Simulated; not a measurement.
# The vacancy V_O (site 2) in Li5SbO5 (C2/m) at charge −1, part 3 of 3

One charge state (−1) of a vacancy in Li5SbO5 (C2/m), run in a cell of 88 host atoms with 1 O taken out.

Plane-wave PAW DFT, PBEsol; relaxation and single points of a defect supercell at fixed charge in a uniform background.

So far: The structure; Relaxation, PBEsol; Single point.

## 4. One more run at this charge

Level of this step: plane-wave PAW DFT, PBEsol; relaxation of a defect supercell at fixed charge, one choice changed.

The first relaxation is repeated from another random start, with a change in its input.

The input, qm1_M1.try0/input.yaml:

```yaml
crystal:
  lattice:
    - [9.67252098, -4.02857631, -0.00426999]
    - [9.67252098, 4.02857631, -0.00426999]
    - [-3.76185093, 0.0, 10.97365032]
  atoms:
    - { symbol: Li, position: [0.14416166, 0.14416166, 0.32854629] }
    - { symbol: Li, position: [0.0, 0.0, 0.25] }
    - { symbol: Li, position: [0.34427385, 0.34427385, 0.43001391] }
[... 1 atom line left out ...]
    - { symbol: Li, position: [0.35583834, 0.35583834, 0.17145371] }
[... 4 atom lines left out ...]
    - { symbol: O, position: [0.42748661, 0.42748661, 0.08711891] }
[... 10 atom lines left out ...]
    - { symbol: O, position: [0.42748661, 0.42748661, 0.58711891] }
    - { symbol: Li, position: [0.14416166, 0.64416166, 0.32854629] }
[... 17 atom lines left out ...]
    - { symbol: O, position: [0.25, 0.75, 0.5] }
[... 3 atom lines left out ...]
    - { symbol: Li, position: [0.64416166, 0.14416166, 0.32854629] }
[... 8 atom lines left out ...]
    - { symbol: O, position: [0.57895528, 0.07895528, 0.15926924] }
[... 8 atom lines left out ...]
    - { symbol: O, position: [0.75, 0.25, 0.5] }
[... 4 atom lines left out ...]
    - { symbol: Li, position: [0.5, 0.5, 0.25] }
[... 4 atom lines left out ...]
    - { symbol: O, position: [0.57251339, 0.57251339, 0.41288109] }
[... 9 atom lines left out ...]
    - { symbol: Sb, position: [0.5, 0.5, 0.5] }
[... 4 atom lines left out ...]
    - { symbol: O, position: [0.92748661, 0.92748661, 0.58711891] }
  host:
    repeats: [2, 2, 2]
    atoms:
      - { symbol: Li, position: [0.28832333, 0.28832333, 0.65709259] }
      - { symbol: Li, position: [0.0, 0.0, 0.5] }
      # ... 9 more atoms of the perfect host
total_charge: -1
basis:
  ecutwfc: 420
  xc_grid: 2
hamiltonian:
  xc: pbesol
kpoints:
  mp_grid: { grid: [1, 1, 1], shift: [0.25, 0.25, 0.25] }
magnetization:
  spin_polarized: true
  initial_magnetization: 1
  spin_locking: { lock_magnetization: hard }
scf:
  occupations: { method: fermi_dirac, width: 0.2 }
  max_iter: 80
output:
  forces: true
  charged_corrections:
    epsilon: [3.28, 3.42, 3.24]
    static_epsilon: [[14.06, 0.0, 0.71], [0.0, 11.71, 0.0], [0.71, 0.0, 10.3]]
    defect_position: [0.421045, 0.421045, 0.340731]
relax:
  f_tol: 0.02
  max_steps: 40
  random_displacement: { amplitude: 0.05, seed: 6050 }
```

The run is started by

```console
dft run input.yaml --threads 4 --pin off --max-ram 7536MiB --backend cpu --events-out ev --progress --plain --runs-dir out
```

Numbers of over 12 decimals in the logs are rounded to 6 here.

The log of the run:

```text
[...]
band count auto-derived: 336 (N_el = 475.0; filled up to band 238; 325 by the electrons, moments and atoms)
[...]
Crystal: 87 atoms, lattice volume = 855.080 Å³
Basis set: ecut = 420 eV, 16739 PW (Γ), exchange–correlation on 144×144×160 points (8 copies of the dense FFT grid, shifted against one another)
Bands: 336, of which v1, the nominal top of the filled ones, is band 238 counted from 1 (237 counted from 0)
Symmetry: 1 space group operations
k-points: 1
[...]
Starting moments: Σ|m| = 1 μB on 87 of 87 sites
[...]
SCF iter   1: F=—  HF=-81328.855221 eV  |F-HF|=—  |Δ(HF+E_count)|=         —  Δρ=3.65e-2 (↑3.50e-2 ↓3.65e-2)  dr2=5.33e1  dr2_m=2.71e-2  M=1.000 μB ∫|m|=1.021 μB  β_m=0.30  ethr=3.10e-3  ⟨swp⟩=9.0  Hψ=3398  notcnv=0  defer=67
[...]
SCF iter  11: F=-81312.780365 eV  HF=-81312.780364 eV  |F-HF|=5.36e-7  |Δ(HF+E_count)|=   6.74e-7  Δρ=5.80e-6 (↑5.65e-6 ↓5.80e-6)  dr2=1.03e-6  dr2_m=4.74e-9  M=1.000 μB ∫|m|=1.064 μB  ethr=2.11e-9  ⟨swp⟩=3.0  Hψ=1459  notcnv=0
SCF 1 converged in 11 iterations: F = -81312.780365 eV  dr2 = 1.03e-6
[...]
relax step   1: F+E_penalty+E_count = -81312.78036473 eV  Δ(F+E_penalty+E_count) = +0.000e0 eV  max|allowed force component| = 2.092e0 eV/Å  Δτ_max = 0.0000 Å  (11 SCF iters, dr2 threshold 1.00e-5 eV, accepted)
[...]
atom  21  O     -0.00069934     0.00004269    -0.00322803
  atom  22  Li     0.00004582     0.00033333    -0.00083375
  [... 17 atoms left out ...]
  atom  40  O     -0.00093635     0.00325799     0.00226713
  [... 3 atoms left out ...]
  atom  44  Li    -0.00053368     0.00150075     0.00064692
  [... 17 atoms left out ...]
  atom  62  O      0.00199031    -0.00006141     0.00101642
  [... 4 atoms left out ...]
  atom  67  Li     0.00045933     0.00103918    -0.00050748
  [... 4 atoms left out ...]
  atom  72  O      0.00310205     0.00110221    -0.00180733
  [... 9 atoms left out ...]
  atom  82  Sb    -0.00111642     0.00184479     0.00090378
  [... 5 atoms left out ...]
  max |Σ_I F_I| component: 1.38e-4 eV/Å
[...]
--- Band table (eV) ---
[...]
--- Relaxed structure (8 steps of the walk, 8 accepted, 0 SCFs on fresh bases) ---
  F+E_penalty+E_count = -81314.72419563 eV   max|allowed force component| = 4.121e-3 eV/Å
  atoms:
    - { symbol: Li, position: [0.141261, 0.141214, 0.325782] }
    - { symbol: Li, position: [-0.007735, 0.007355, 0.250651] }
    - { symbol: Li, position: [0.338888, 0.340004, 0.450154] }
    [... 1 atom left out ...]
    - { symbol: Li, position: [0.349851, 0.352989, 0.154942] }
[...]
- { symbol: O, position: [0.417433, 0.429451, 0.594860] }
    - { symbol: Li, position: [0.119861, 0.669897, 0.331980] }
[...]
- { symbol: O, position: [0.240740, 0.748518, 0.469902] }
[...]
- { symbol: Li, position: [0.651836, 0.124123, 0.326220] }
[...]
- { symbol: O, position: [0.764210, 0.243221, 0.529790] }
    [... 4 atoms left out ...]
    - { symbol: Li, position: [0.521350, 0.509580, 0.242927] }
    [... 4 atoms left out ...]
    - { symbol: O, position: [0.583923, 0.565696, 0.405083] }
    [... 9 atoms left out ...]
    - { symbol: Sb, position: [0.496577, 0.484318, 0.484343] }
    [... 5 atoms left out ...]
[key lines of the parts left out:]
SCF converged after 9 iterations
Magnetization: 1.0000 μB (238.0000 up, 237.0000 down)
Free energy (F): -81314.724196 eV
Fermi energy:    8.206833 (↑ 8.347734, ↓ 7.211446) eV
```

The job ended after 4.7 min (4 threads of Intel Xeon Platinum 8259CL at 2.50GHz (Skylake/Cascade Lake), shared host; peak memory 3.2 GiB).

The run converged with other settings, drawn as a test and not checked for convergence; the results below rest on the first set.

What was changed: wide smearing.

Its energy stands 0.140 eV below that of the sound run, in free energy, which holds the smearing's entropy term.

## 5. Results

```yaml
charge: −1
total_moment: 1.00 μB, locked in the input
energy_gained_in_the_first_finished_relaxation_of_this_state_as_set_up: 2.32 eV, from the randomly displaced start
largest_displacement_from_the_ideal_sites: 0.34 Å
atoms_nearest_to_the_centre: Sb 1.77, Li 2.14, Li 2.21, Li 2.27, Li 2.33, Li 2.42 Å
states_at_the_filling_edge: filled in part
largest_moment_in_an_atom_s_sphere: 0.04 μB on Sb49; 2 others come within a tenth of that
```

**Reading.** At charge −1 the cell relaxes by 2.32 eV from its start (a figure that depends in part on that start) in its first finished relaxation; after the last one (PBEsol) atoms stand up to 0.34 Å from the ideal sites. The energy fell by 2.319 eV from the randomly displaced start; against the sites as typed, O40 ends farthest off, by 0.34 Å, once the mean shift is taken out. Under PBEsol at a 2×2×2 shifted mesh, some levels at the filling edge are filled in part, under a smearing of 0.01 eV. Under PBEsol the spin or a carrier reads as spread out; as far as it is, those hyperfine couplings shrink as the cell grows and aren't those of a centre alone. Keep in mind: the images are only 8.1 Å apart; PBEsol makes the gap too small and tends to spread out bound carriers; spin–orbit coupling, which can matter with heavy atoms, is left out; force components of up to 0.30 eV/Å remain in a run at the final settings.

[Logs are printed without paths, hosts, clocks, repeated set-up lines and the standing remarks that a program may print on its own settings, such as how far it seeks lower states.]

[Hosts, paths, dates, database ids (printed as entryN), source tags and the programs' standing remarks are cut or masked in the printed files.]

[A defect's name tells the site on which it was built; relaxed atoms can leave that site.]

[For some hosts the program warned that the k-mesh of the response run may be too coarse for force constants and the static dielectric constant; such warnings are not shown here.]
